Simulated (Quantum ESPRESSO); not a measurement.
**CuH2O2 (Spertiniite): which magnetic order is lowest**

Does CuH2O2 (Spertiniite) prefer parallel or opposed moments?

Program: Quantum ESPRESSO 7.5. Level of theory: PBEsol with U = 6 eV on Cu d (ortho-atomic projectors); plane waves with GBRV 1.5 PBEsol potentials, no spin-orbit coupling. Results are calculated unless marked as measured.

## (1) Starting point

It takes space group Cmc2_1 (No. 36, orthorhombic). Conventional cell: a = 2.947 Å, b = 10.593 Å, c = 5.256 Å, α = 90.00°, β = 90.00°, γ = 90.00°. Nearest to Cu lie 5 O at 1.95 to 2.36 Å. Nearest to H lie 1 O at 1.00 Å. Nearest to H lie 1 O at 1.07 Å. O has 2 H at 1.00 to 1.92 Å and 2 Cu at 1.97 Å nearest. O has 1 H at 1.07 Å and 3 Cu at 1.95 to 2.36 Å nearest. Farther neighbours and most contacts between anions are not listed.

The cell comes from the Crystallography Open Database.

## (2) Run 1, typed as ferro ++

The signs are those of the starting moments on the seeded atoms, the atoms that are given a moment.

File pw.in:

```
&CONTROL
  calculation = 'scf'
  prefix = 'pwscf'
  outdir = './tmp'
  pseudo_dir = './pseudo'
  disk_io = 'nowf'
/
&SYSTEM
  ibrav = 0
  nat = 10
  ntyp = 3
  ecutwfc = 40
  ecutrho = 280
  nbnd = 47
  occupations = 'smearing'
  smearing = 'fd'
  degauss = 0.00367493
  nspin = 2
  starting_magnetization(1) = 0.0526
  starting_magnetization(2) = 0
  starting_magnetization(3) = 0
/
&ELECTRONS
  conv_thr = 2d-08
  electron_maxstep = 150
  mixing_beta = 0.3
/
ATOMIC_SPECIES
Cu     63.5460 cu_pbesol_v1.2.uspp.F.UPF
H       1.0080 h_pbesol_v1.4.uspp.F.UPF
O      15.9990 o_pbesol_v1.2.uspp.F.UPF
CELL_PARAMETERS angstrom
   1.4735500000   -5.2965000000    0.0000000000
   1.4735500000    5.2965000000    0.0000000000
   0.0000000000    0.0000000000    5.2564000000
ATOMIC_POSITIONS crystal
Cu      0.8180000000    0.1820000000    0.2500000000
Cu      0.1820000000    0.8180000000    0.7500000000
H       0.4942000000    0.5058000000    0.4118000000
H       0.5058000000    0.4942000000    0.9118000000
H       0.0999000000    0.9001000000    0.1914000000
H       0.9001000000    0.0999000000    0.6914000000
O       0.4417000000    0.5583000000    0.2534000000
O       0.5583000000    0.4417000000    0.7534000000
O       0.2006000000    0.7994000000    0.1967000000
O       0.7994000000    0.2006000000    0.6967000000
K_POINTS automatic
8 8 4 0 0 0
HUBBARD {ortho-atomic}
U Cu-3d 6.0000
```

Started as:

```
$ OMP_NUM_THREADS=1 mpirun -n 4 pw.x -nk 4 -in pw.in > pw.out
```

The program printed:

```text
Program PWSCF v.7.5 starts

     Message from routine setup:
     using ibrav=0 with symmetry is DISCOURAGED, use correct ibrav instead

     K-points division:     npool     =       4
     Subspace diagonalization in iterative solution of the eigenvalue problem:

     G-vector sticks info
     --------------------
     sticks:   dense  smooth     PW     G-vecs:    dense   smooth      PW
     Sum        1239     715    253                43839    18841    3959

     Using Slab Decomposition

     bravais-lattice index     =            0
     lattice parameter (alat)  =      10.3891  a.u.
     unit-cell volume          =     553.6928 (a.u.)^3
     number of atoms/cell      =           10
     number of atomic types    =            3
     number of electrons       =        66.00
     number of Kohn-Sham states=           47
     kinetic-energy cutoff     =      40.0000  Ry
     charge density cutoff     =     280.0000  Ry
     scf convergence threshold =      2.0E-08
     mixing beta               =       0.3000
     number of iterations used =            8  plain     mixing
     Exchange-correlation= SLA  PW   PSX  PSC
                           (   1   4  10   8   0   0   0)
     Hubbard projectors: ortho-atomic
     Hubbard parameters of DFT+U (Dudarev formulation) in eV:
     U(Cu-3d) =  6.0000

     Internal variables: lda_plus_u =T, lda_plus_u_kind = 0

     Internal variables: orbital_resolved =F, hub_pot_fix =F, apply_U = F

     celldm(1)=  10.389071  celldm(2)=   0.000000  celldm(3)=   0.000000
     celldm(4)=   0.000000  celldm(5)=   0.000000  celldm(6)=   0.000000

     crystal axes: (cart. coord. in units of alat)
               a(1) = (   0.268032  -0.963410   0.000000 )
               a(2) = (   0.268032   0.963410   0.000000 )
               a(3) = (   0.000000   0.000000   0.956116 )

     reciprocal axes: (cart. coord. in units 2 pi/alat)
               b(1) = (  1.865447 -0.518990  0.000000 )
               b(2) = (  1.865447  0.518990 -0.000000 )
               b(3) = ( -0.000000  0.000000  1.045898 )

     PseudoPot. # 1 for Cu read from file:
     cu_pbesol_v1.2.uspp.F.UPF
     Pseudo is Ultrasoft + core correction, Zval = 19.0
     Generated by new atomic code, or converted to UPF format
     Using radial grid of  867 points,  6 beta functions with:
                l(1) =   0
                l(2) =   0
                l(3) =   1
                l(4) =   1
                l(5) =   2
                l(6) =   2
     Q(r) pseudized with  8 coefficients,  rinner =    1.150   1.150   1.150
                                                       1.150   1.150

     PseudoPot. # 2 for H  read from file:
     h_pbesol_v1.4.uspp.F.UPF
     Pseudo is Ultrasoft, Zval =  1.0
     Generated by new atomic code, or converted to UPF format
     Using radial grid of  615 points,  2 beta functions with:
                l(1) =   0
                l(2) =   0
     Q(r) pseudized with  8 coefficients,  rinner =    0.700

     PseudoPot. # 3 for O  read from file:
     o_pbesol_v1.2.uspp.F.UPF
     Pseudo is Ultrasoft + core correction, Zval =  6.0
     Generated by new atomic code, or converted to UPF format
     Using radial grid of  737 points,  5 beta functions with:
                l(1) =   0
                l(2) =   0
                l(3) =   1
                l(4) =   1
                l(5) =   2
     Q(r) pseudized with  8 coefficients,  rinner =    0.900   0.900   0.900
                                                       0.900   0.900

     atomic species   valence    mass     pseudopotential
     Cu               19.00    63.54600     Cu( 1.00)
     H                 1.00     1.00800     H ( 1.00)
     O                 6.00    15.99900     O ( 1.00)

     Starting magnetic structure
     atomic species   magnetization
     Cu              0.053
     H               0.000
     O               0.000

      4 Sym. Ops. (no inversion) found ( 2 have fractional translation)

   Cartesian axes

     site n.     atom                  positions (alat units)
         1        Cu     tau(   1) = (   0.2680322  -0.6127287   0.2390290  )
         2        Cu     tau(   2) = (   0.2680322   0.6127287   0.7170869  )
         3        H      tau(   3) = (   0.2680322   0.0111756   0.3937285  )
         4        H      tau(   4) = (   0.2680322  -0.0111756   0.8717865  )
         5        H      tau(   5) = (   0.2680322   0.7709206   0.1830006  )
         6        H      tau(   6) = (   0.2680322  -0.7709206   0.6610586  )
         7        O      tau(   7) = (   0.2680322   0.1123336   0.2422798  )
         8        O      tau(   8) = (   0.2680322  -0.1123336   0.7203377  )
         9        O      tau(   9) = (   0.2680322   0.5768899   0.1880680  )
        10        O      tau(  10) = (   0.2680322  -0.5768899   0.6661260  )

     number of k points=    63  Fermi-Dirac smearing, width (Ry)=  0.0037
                       cart. coord. in units 2pi/alat
        k(    1) = (   0.0000000   0.0000000   0.0000000), wk =   0.0039062
        k(    2) = (   0.0000000   0.0000000   0.2614746), wk =   0.0078125
        k(    3) = (   0.0000000   0.0000000  -0.5229491), wk =   0.0039062
        k(    4) = (   0.2331809   0.0648737   0.0000000), wk =   0.0156250
        k(    5) = (   0.2331809   0.0648737   0.2614746), wk =   0.0312500
        [... 58 further k-points ...]

     Dense  grid:    43839 G-vectors     FFT dimensions: (  60,  60,  54)

     Smooth grid:    18841 G-vectors     FFT dimensions: (  45,  45,  40)

     Check: negative core charge=   -0.000003
     Generating pointlists ...
     new r_m :   0.1462 (alat units)  1.5188 (a.u.) for type    1
     new r_m :   0.0751 (alat units)  0.7805 (a.u.) for type    2
     new r_m :   0.0751 (alat units)  0.7805 (a.u.) for type    3

     Initial potential from superposition of free atoms

     starting charge      63.9999, renormalised to      66.0000

     STARTING HUBBARD OCCUPATIONS:

     =================== HUBBARD OCCUPATIONS ===================
     ------------------------ ATOM    1 ------------------------
     Tr[ns(  1)] (up, down, total) =   5.00000  3.00000  8.00000
     Atomic magnetic moment for atom   1 =   2.00000
     [... lines left out ...]
     ------------------------ ATOM    2 ------------------------
     Tr[ns(  2)] (up, down, total) =   5.00000  3.00000  8.00000
     Atomic magnetic moment for atom   2 =   2.00000
     [... lines left out ...]
     Number of occupied Hubbard levels =   16.0000

     Atomic wfc used for Hubbard projectors are orthogonalized

     Starting wfcs are   46 randomized atomic wfcs +    1 random wfcs

     Self-consistent Calculation

     iteration #  1     ecut=    40.00 Ry     beta= 0.30
     Davidson diagonalization with overlap
     ethr =  1.00E-02,  avg # of iterations =  6.0

     =================== HUBBARD OCCUPATIONS ===================
     ------------------------ ATOM    1 ------------------------
     Tr[ns(  1)] (up, down, total) =   4.90695  4.07577  8.98272
     Atomic magnetic moment for atom   1 =   0.83119
     [... lines left out ...]
     ------------------------ ATOM    2 ------------------------
     Tr[ns(  2)] (up, down, total) =   4.90695  4.07577  8.98272
     Atomic magnetic moment for atom   2 =   0.83119
     [... lines left out ...]
     Number of occupied Hubbard levels =   17.9654

     total energy              =    -940.10519467 Ry
     estimated scf accuracy    <       1.13122737 Ry

     total magnetization       =     2.00 Bohr mag/cell
     absolute magnetization    =     2.24 Bohr mag/cell

     iteration #  2     ecut=    40.00 Ry     beta= 0.30
     Davidson diagonalization with overlap
     ethr =  1.71E-03,  avg # of iterations =  2.1

     total energy              =    -940.31663378 Ry
     estimated scf accuracy    <       0.12300215 Ry

     total magnetization       =     2.00 Bohr mag/cell
     absolute magnetization    =     2.09 Bohr mag/cell

     iteration #  3     ecut=    40.00 Ry     beta= 0.30
     Davidson diagonalization with overlap
     ethr =  1.86E-04,  avg # of iterations =  3.5

     total energy              =    -940.32049069 Ry
     estimated scf accuracy    <       0.04646418 Ry

     total magnetization       =     2.00 Bohr mag/cell
     absolute magnetization    =     2.10 Bohr mag/cell

     [... further iterations left out ...]

     iteration # 11     ecut=    40.00 Ry     beta= 0.30
     Davidson diagonalization with overlap
     ethr =  8.93E-10,  avg # of iterations =  2.3

     total energy              =    -940.32330543 Ry
     estimated scf accuracy    <       0.00000038 Ry

     total magnetization       =     2.00 Bohr mag/cell
     absolute magnetization    =     2.15 Bohr mag/cell

     iteration # 12     ecut=    40.00 Ry     beta= 0.30
     Davidson diagonalization with overlap
     ethr =  5.72E-10,  avg # of iterations =  2.0

     total energy              =    -940.32330564 Ry
     estimated scf accuracy    <       0.00000007 Ry

     total magnetization       =     2.00 Bohr mag/cell
     absolute magnetization    =     2.15 Bohr mag/cell

     iteration # 13     ecut=    40.00 Ry     beta= 0.30
     Davidson diagonalization with overlap
     ethr =  1.05E-10,  avg # of iterations =  1.9

     total energy              =    -940.32330573 Ry
     estimated scf accuracy    <       0.00000002 Ry

     total magnetization       =     2.00 Bohr mag/cell
     absolute magnetization    =     2.15 Bohr mag/cell

     iteration # 14     ecut=    40.00 Ry     beta= 0.30
     Davidson diagonalization with overlap
     ethr =  3.13E-11,  avg # of iterations =  1.2

     Magnetic moment per site  (integrated on atomic sphere of radius R)
     atom   1 (R=0.146)  charge= 16.3901  magn=  0.7439
     atom   2 (R=0.146)  charge= 16.3901  magn=  0.7439
     atom   3 (R=0.075)  charge=  0.3914  magn= -0.0003
     atom   4 (R=0.075)  charge=  0.3914  magn= -0.0003
     atom   5 (R=0.075)  charge=  0.3390  magn=  0.0036
     atom   6 (R=0.075)  charge=  0.3390  magn=  0.0036
     atom   7 (R=0.075)  charge=  2.0644  magn=  0.0583
     atom   8 (R=0.075)  charge=  2.0644  magn=  0.0583
     atom   9 (R=0.075)  charge=  2.0531  magn=  0.0554
     atom  10 (R=0.075)  charge=  2.0531  magn=  0.0554

     End of self-consistent calculation

     =================== HUBBARD OCCUPATIONS ===================
     ------------------------ ATOM    1 ------------------------
     Tr[ns(  1)] (up, down, total) =   4.95098  4.21900  9.16998
     Atomic magnetic moment for atom   1 =   0.73198
     [... lines left out ...]
     ------------------------ ATOM    2 ------------------------
     Tr[ns(  2)] (up, down, total) =   4.95098  4.21900  9.16998
     Atomic magnetic moment for atom   2 =   0.73198
     [... lines left out ...]
     Number of occupied Hubbard levels =   18.3400

     Number of k-points >= 100: set verbosity='high' to print the bands.

     the Fermi energy is     6.5344 ev

!    total energy              =    -940.32330577 Ry
     estimated scf accuracy    <       0.00000001 Ry
     smearing contrib. (-TS)   =      -0.00000000 Ry
     internal energy E=F+TS    =    -940.32330577 Ry

     The total energy is F=E-TS. E is the sum of the following terms:
     one-electron contribution =    -837.86717241 Ry
     hartree contribution      =     446.00173203 Ry
     xc contribution           =    -108.22053800 Ry
     ewald contribution        =    -440.37103455 Ry
     Hubbard energy            =       0.13370715 Ry

     total magnetization       =     2.00 Bohr mag/cell
     absolute magnetization    =     2.15 Bohr mag/cell

     convergence has been achieved in  14 iterations

=------------------------------------------------------------------------------=
   JOB DONE.
=------------------------------------------------------------------------------=
```

Elapsed: 1.8 min, on 4 MPI ranks of Arm Neoverse V2, shared host; peak memory 0.78 GiB; 7.4 min of CPU time.

Spin moment in the atom's sphere by atom:

```
atom  spin moment in the atom's sphere (μB)
 Cu1                                  0.744
 Cu2                                  0.744
  H3                                  0.000
  H4                                  0.000
  H5                                  0.004
  H6                                  0.004
  O7                                  0.058
  O8                                  0.058
  O9                                  0.055
 O10                                  0.055
```

Numbers from this step:

```
smearing term TS       : 1.68e-8 eV
magnetization          : 2 μB
absolute magnetization : 2.148 μB
final state            : ferromagnetic
```

Spin density in the bc plane of the conventional cell at fractional x = 0.000, with atoms of Cu and H and O within 0.2 Å of it.

Values in units of 1e-1 e/Å³, 8 rows by 16 columns, each cell a mean:
```
 0.0  0.0  0.0  0.0  0.0  0.0  0.1  0.0  0.0  0.0  0.0  0.0  0.0  0.0  0.0  0.0
 0.0  0.0  0.0  0.5  0.1  0.0  1.1  0.8  0.1  0.0  0.0  0.0  2.4  9.0 -0.1  0.0
 0.0  0.1  0.1  1.0  0.1  0.0  0.4  0.3  0.1  0.0  0.0  0.0  0.9  2.6 -0.1  0.0
 0.0  0.0  0.0  0.0  0.0  0.0  0.0  0.0  0.0  0.0  0.0  0.0  0.0 -0.1  0.0  0.0
 0.0  0.0 -0.1 -0.1  0.0  0.0  0.0  0.0  0.0  0.1  0.0  0.0  0.0  0.0  0.0  0.0
 0.0  0.0  5.5  6.1  0.0  0.0  0.0  0.0  0.4  1.4  0.1  0.0  0.5  0.1  0.0  0.0
 0.0  0.0  1.3  2.1  0.0  0.0  0.0  0.0  0.2  0.4  0.0  0.0  0.9  0.3  0.1  0.0
 0.0  0.0 -0.1 -0.1  0.0  0.0  0.0  0.0  0.0  0.0  0.0  0.0  0.0  0.0  0.0  0.0
```
Columns run along b (10.6 Å), rows up along c (5.3 Å), edges of the conventional cell, whose origin can differ from the input's. Atoms in or near the plane, at fractional coordinates: Cu at (0.18, 0.25), Cu at (0.82, 0.75), H at (0.51, 0.41), H at (0.49, 0.91), H at (0.90, 0.19), H at (0.10, 0.69), O at (0.56, 0.25), O at (0.44, 0.75), O at (0.80, 0.20), O at (0.20, 0.70).

Valence density in the bc plane of the conventional cell at fractional x = 0.000, with atoms of Cu and H and O within 0.2 Å of it. It is the smooth field of the valence electrons, not physical close to the nuclei.

Ten steps, logarithmic in the rise over the least value, from '0' (0 e/Å³) to '9' (58 e/Å³), each cell a mean:
```
000000000000012100000000000000
000000100001233200000002331000
000012321002454200000015873100
001234531002454200000026994100
001234541001343100000014652000
000113320000111000000001210000
000001100000000000000000000000
000000000000001210000000000000
000023310000001332100001100000
000268730000001344310013321000
000279840000001355310124542100
000146520000000233200024542200
000012100000000111000013321000
000000000000000000000001100000
```
Columns run along b (10.6 Å), rows up along c (5.3 Å), edges of the conventional cell, whose origin can differ from the input's. Atoms in or near the plane, at fractional coordinates: Cu at (0.18, 0.25), Cu at (0.82, 0.75), H at (0.51, 0.41), H at (0.49, 0.91), H at (0.90, 0.19), H at (0.10, 0.69), O at (0.56, 0.25), O at (0.44, 0.75), O at (0.80, 0.20), O at (0.20, 0.70).

(Part 1 of 3 ends here.)

[Logs and program files are shortened in this print: banners, set-up blocks, solver, clock and traceback lines can be left out without a mark of their own.]

[Logs are printed without paths, hosts, clocks, repeated set-up lines and the standing remarks that a program may print on its own settings, such as how far it seeks lower states.]

[Hosts, paths, dates, database ids (printed as entryN), source tags and the programs' standing remarks are cut or masked in the printed files.]

[Where a cell is said to come from a database of computed structures, the database is the Materials Project.]
